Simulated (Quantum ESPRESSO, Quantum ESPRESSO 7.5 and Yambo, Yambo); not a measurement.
**A GW chain in Yambo: KF (Pm-3m)**

How does a plane-wave GW calculation on KF (Pm-3m) run from the first input to the gap?

Main program and level: Quantum ESPRESSO 7.5 and Yambo 5.3.0; LDA and many-body steps on it, plane waves.

Report form: the programs' logs are mostly left out.

## (1) The starting structure

Symmetry: Pm-3m, No. 221, cubic system. Conventional cell: a = 3.259 Å, b = 3.259 Å, c = 3.259 Å, α = 90.00°, β = 90.00°, γ = 90.00°. Nearest to K lie 8 F at 2.82 Å. F has 8 K at 2.82 Å nearest. Farther neighbours and most contacts between anions are not listed.

The cell and positions are those that the Materials Project relaxed with its own functionals (PBE, PBE+U or r2SCAN), kept fixed. This is not the form that KF usually takes at ambient conditions.

## (2) Ground state

This step: Quantum ESPRESSO 7.5; DFT, LDA, plane waves, norm-conserving pseudopotentials.

The ground-state density comes first.

Contents of pw.in:

```
&control
  calculation = 'scf'
  prefix = 'x'
  outdir = 'o'
  pseudo_dir = 'pseudo'
/
&system
  ibrav = 0
  nat = 2
  ntyp = 2
  ecutwfc = 72.0
  nbnd = 13
  force_symmorphic = .true.
/
&electrons
  conv_thr = 1e-10
  electron_maxstep = 80
  mixing_beta = 0.5
/
ATOMIC_SPECIES
  K 39.098 K.upf
  F 18.998 F.upf
CELL_PARAMETERS angstrom
  3.2589550000 0.0000000000 0.0000000000
  0.0000000000 3.2589550000 0.0000000000
  0.0000000000 0.0000000000 3.2589550000
ATOMIC_POSITIONS crystal
  K 0.0000000000 0.0000000000 0.0000000000
  F 0.5000000000 0.5000000000 0.5000000000
K_POINTS automatic
  6 6 6 0 0 0
```

Started as:

```sh
> OMP_NUM_THREADS=1 mpirun -n 4 pw.x -nk 4 -in pw.in > pw.out
```

Run time: 3.3 s. Hardware: 4 MPI ranks of Arm Neoverse V1, shared host; peak memory 0.21 GiB.

Numbers from this step:

| Item | Value |
| --- | --- |
| total energy | -1485.9616 eV |
| gap | 5.937 eV |
| k of the valence top | 0, -0.5, -0.5 |
| k of the conduction bottom | 0, 0, 0 |
| least direct gap | 5.987 eV |

The gap is indirect, with the least direct gap 0.05 eV higher.

## (3) Bands along the symmetry lines

Levels along a band path, at the cheap level, show where the edges lie and whether the meshes to come will hold them.

Contents of pw.in:

```
&control
  calculation = 'bands'
  prefix = 'x'
  outdir = 'o'
  pseudo_dir = 'pseudo'
/
&system
  ibrav = 0
  nat = 2
  ntyp = 2
  ecutwfc = 72.0
  nbnd = 14
  force_symmorphic = .true.
/
&electrons
  conv_thr = 1e-9
  electron_maxstep = 80
  diago_full_acc = .true.
  diago_thr_init = 5e-6
/
ATOMIC_SPECIES
  K 39.098 K.upf
  F 18.998 F.upf
CELL_PARAMETERS angstrom
  3.2589550000 0.0000000000 0.0000000000
  0.0000000000 3.2589550000 0.0000000000
  0.0000000000 0.0000000000 3.2589550000
ATOMIC_POSITIONS crystal
  K 0.0000000000 0.0000000000 0.0000000000
  F 0.5000000000 0.5000000000 0.5000000000
K_POINTS crystal
  50
  0.00000000 0.00000000 0.00000000 1
  0.00000000 0.06250000 0.00000000 1
  0.00000000 0.12500000 0.00000000 1
  0.00000000 0.18750000 0.00000000 1
  0.00000000 0.25000000 0.00000000 1
  0.00000000 0.31250000 0.00000000 1
  0.00000000 0.37500000 0.00000000 1
  0.00000000 0.43750000 0.00000000 1
  0.00000000 0.50000000 0.00000000 1
  0.06250000 0.50000000 0.00000000 1
  0.12500000 0.50000000 0.00000000 1
  0.18750000 0.50000000 0.00000000 1
  0.25000000 0.50000000 0.00000000 1
  0.31250000 0.50000000 0.00000000 1
  0.37500000 0.50000000 0.00000000 1
  0.43750000 0.50000000 0.00000000 1
  0.50000000 0.50000000 0.00000000 1
  0.43750000 0.43750000 0.00000000 1
  0.37500000 0.37500000 0.00000000 1
  0.31250000 0.31250000 0.00000000 1
  0.25000000 0.25000000 0.00000000 1
  0.18750000 0.18750000 0.00000000 1
  0.12500000 0.12500000 0.00000000 1
  0.06250000 0.06250000 0.00000000 1
  0.00000000 0.00000000 0.00000000 1
  0.06250000 0.06250000 0.06250000 1
  0.12500000 0.12500000 0.12500000 1
  0.18750000 0.18750000 0.18750000 1
  0.25000000 0.25000000 0.25000000 1
  0.31250000 0.31250000 0.31250000 1
  0.37500000 0.37500000 0.37500000 1
  0.43750000 0.43750000 0.43750000 1
  0.50000000 0.50000000 0.50000000 1
  0.43750000 0.50000000 0.43750000 1
  0.37500000 0.50000000 0.37500000 1
  0.31250000 0.50000000 0.31250000 1
  0.25000000 0.50000000 0.25000000 1
  0.18750000 0.50000000 0.18750000 1
  0.12500000 0.50000000 0.12500000 1
  0.06250000 0.50000000 0.06250000 1
  0.00000000 0.50000000 0.00000000 1
  0.50000000 0.50000000 0.50000000 1
  0.50000000 0.50000000 0.43750000 1
  0.50000000 0.50000000 0.37500000 1
  0.50000000 0.50000000 0.31250000 1
  0.50000000 0.50000000 0.25000000 1
  0.50000000 0.50000000 0.18750000 1
  0.50000000 0.50000000 0.12500000 1
  0.50000000 0.50000000 0.06250000 1
  0.50000000 0.50000000 0.00000000 1
```

Run time: 2.9 s. Hardware: 4 MPI ranks; peak memory 0.19 GiB.

Numbers from this step:

* gap: 5.937 eV
* k of the valence top: 0.5, 0.5, 0
* k of the conduction bottom: 0, 0, 0
* least direct gap: 5.987 eV

The gap is 5.937 eV, as in the run before at this level.

Electronic bands along the path, in eV, zero at the top of the highest filled band; v1 is the highest filled band, c1 the lowest empty one:

```
    point      v4     v3     v2     v1     c1     c2     c3     c4
        Γ   -9.74  -0.05  -0.05  -0.05   5.94   8.11   8.11  13.70
  halfway   -9.68  -0.72  -0.11  -0.11   7.39   8.57   9.35  12.91
        X   -9.62  -1.27  -0.17  -0.17   9.11   9.15  10.56  12.30
  halfway   -9.58  -0.93  -0.41  -0.08   8.96   9.24  10.84  12.03
        M   -9.54  -0.62  -0.62   0.00   8.29   8.76  11.75  11.75
  halfway   -9.63  -0.72  -0.38  -0.10   8.16   9.20  10.24  11.93
        Γ   -9.74  -0.05  -0.05  -0.05   5.94   8.11   8.11  13.70
  halfway  -10.05  -0.53  -0.50  -0.50   9.14  10.44  10.44  11.66
        R  -10.35  -1.07  -1.07  -1.07  10.28  10.28  10.28  14.77
  halfway  -10.00  -0.87  -0.63  -0.34   9.54  10.76  10.82  10.84
        X   -9.62  -1.27  -0.17  -0.17   9.11   9.15  10.56  12.30
jump to R  -10.35  -1.07  -1.07  -1.07  10.28  10.28  10.28  14.77
  halfway   -9.96  -0.84  -0.84  -0.58   9.29  10.72  10.84  10.84
        M   -9.54  -0.62  -0.62   0.00   8.29   8.76  11.75  11.75
```

## (4) Empty states on the mesh, 4×4×4 mesh, 86 bands

The sums over transitions need many empty states on a uniform mesh; this step solves for them.

Contents of pw.in:

```
&control
  calculation = 'nscf'
  prefix = 'x'
  outdir = 'o'
  pseudo_dir = 'pseudo'
/
&system
  ibrav = 0
  nat = 2
  ntyp = 2
  ecutwfc = 72.0
  nbnd = 86
  force_symmorphic = .true.
/
&electrons
  conv_thr = 1e-9
  electron_maxstep = 80
  diago_full_acc = .true.
  diago_thr_init = 5e-6
/
ATOMIC_SPECIES
  K 39.098 K.upf
  F 18.998 F.upf
CELL_PARAMETERS angstrom
  3.2589550000 0.0000000000 0.0000000000
  0.0000000000 3.2589550000 0.0000000000
  0.0000000000 0.0000000000 3.2589550000
ATOMIC_POSITIONS crystal
  K 0.0000000000 0.0000000000 0.0000000000
  F 0.5000000000 0.5000000000 0.5000000000
K_POINTS automatic
  4 4 4 0 0 0
```

Elapsed: 4.9 s, on 4 MPI ranks; peak memory 0.25 GiB.

Numbers from this step:

```
gap                                                           : 5.937 eV
k of the valence top                                          : 0, -0.5, -0.5
k of the conduction bottom                                    : 0, 0, 0
least direct gap                                              : 5.987 eV
k points computed                                             : 10
lowest point of the top converged band, above the valence top : 89.5240 eV
```

On this mesh the gap is 5.937 eV.

## (5) Conversion and set-up

This step: Yambo 5.3.0; conversion and set-up on LDA, plane waves, norm-conserving pseudopotentials.

The states are converted to the many-body program's format and the q mesh is built.

Started as:

```sh
> (cd o/x.save; p2y > p2y.log; mv SAVE ../..); yambo > setup.log
```

## (6) Screening and self-energy, 4×4×4 mesh, 86 bands, screening to 129.3 eV

G0W0 replaces the xc potential by the self-energy, built once from these orbitals. Only a window of levels is corrected, while the sums run over the empty bands that the input names.

This step: G0W0 on LDA, plane waves, norm-conserving pseudopotentials.

Contents of gw1.in:

```
HF_and_locXC
gw0
dyson
ppa
em1d
rim_cut
RandQpts= 1000000
RandGvec= 1 RL
EXXRLvcs= 72 Ry
VXCRLvcs= 288 Ry
Chimod= "HARTREE"
% BndsRnXp
 1 | 86 |
%
NGsBlkXp= 9.5 Ry
% LongDrXp
 1 | 1 | 1 |
%
% GbndRnge
 1 | 86 |
%
DysSolver= "n"
ExtendOut
PPAPntXp= 27.21138 eV
% QPkrange
 1 | 10 | 6 | 14 |
%
```

Started as:

```sh
> OMP_NUM_THREADS=1 mpirun -n 4 yambo -F gw1.in -J gw1 -C gw1 > gw1.log
```

Numbers from this step:

```yaml
g0w0_gap_on_the_mesh: 9.863 eV
starting_gap_on_the_mesh: 5.937 eV
k_of_the_valence_top: 0, -0.5, -0.5
k_of_the_conduction_bottom: 0, 0, 0
least_direct_g0w0_gap_on_the_computed_points: 9.927 eV
z_at_the_valence_top: 0.8050
z_at_the_conduction_bottom: 0.8888
```

The gap on the mesh goes from 5.94 eV to 9.86 eV, a correction of +3.93 eV.

Limits: finite bands, cutoff and mesh; coarse k mesh. v1 is the top filled band, c1 the lowest empty one. The levels before and after the correction (eV, zero at the valence-band top of each column):

|  | conduction bottom | valence top |
| --- | --- | --- |
| Kohn-Sham | 5.94 | 0.00 |
| G0W0 | 9.86 | 0.00 |

|  | level | energy (eV) |
| --- | --- | --- |
| Kohn-Sham | Γ v3-v1 | -0.051 |
| Kohn-Sham | Γ c1 | 5.937 |
| Kohn-Sham | Γ c2-c3 | 8.114 |
| Kohn-Sham | Γ c4 | 13.702 |
| Kohn-Sham | (0 -0.5 -0.5) v3-v2 | -0.622 |
| Kohn-Sham | (0 -0.5 -0.5) v1 | 0.000 |
| Kohn-Sham | (0 -0.5 -0.5) c1 | 8.292 |
| Kohn-Sham | (0 -0.5 -0.5) c2 | 8.758 |
| Kohn-Sham | (0 -0.5 -0.5) c3-c4 | 11.753 |
| G0W0 | Γ v3-v1 | -0.064 |
| G0W0 | Γ c1 | 9.863 |
| G0W0 | Γ c2-c3 | 12.815 |
| G0W0 | Γ c4 | 19.494 |
| G0W0 | (0 -0.5 -0.5) v3-v2 | -0.760 |
| G0W0 | (0 -0.5 -0.5) v1 | 0.000 |
| G0W0 | (0 -0.5 -0.5) c1 | 12.880 |
| G0W0 | (0 -0.5 -0.5) c2 | 13.372 |
| G0W0 | (0 -0.5 -0.5) c3-c4 | 17.079 |

## (7) Where the time went

Times are wall times on the hardware named with each run, good to a factor of about two.

```
                          step     time  memory (GiB)
                  ground state    3.3 s          0.21
bands along the symmetry lines    2.9 s          0.19
      empty states on the mesh    4.9 s          0.25
```

## (8) What came out

```json
{
  "LDA gap": "5.94 eV, indirect",
  "G0W0 gap on the mesh": "9.86 eV",
  "GW settings": "4×4×4 mesh, 86 bands, screening to 129.3 eV, Godby-Needs plasmon pole",
  "known limits": "not at the basis limit; coarse k mesh"
}
```

In words: G0W0 moves the gap on the mesh from 5.94 eV to 9.86 eV (+3.93 eV), with Z of 0.80 and 0.89 at the edges. The dearest step here is «screening and self-energy». Bands and cutoff are finite, so the gap is not at the basis limit. The miss can reach some tenths of an eV and take either sign; the mesh is an error of its own. The 4×4×4 mesh is coarse for this cell, which bears on the long-range parts of exchange and screening.

[Paths, hosts, dates, memory and timing lines, banners, echoed tables and standing remarks are left out of the program output.]

[Logs are printed without paths, hosts, clocks, repeated set-up lines and the standing remarks that a program may print on its own settings, such as how far it seeks lower states.]

[Runs of the session that timed out or met a known fault of the program may be left out.]

[Hosts, paths, dates, database ids (printed as entryN), source tags and the programs' standing remarks are cut or masked in the printed files.]
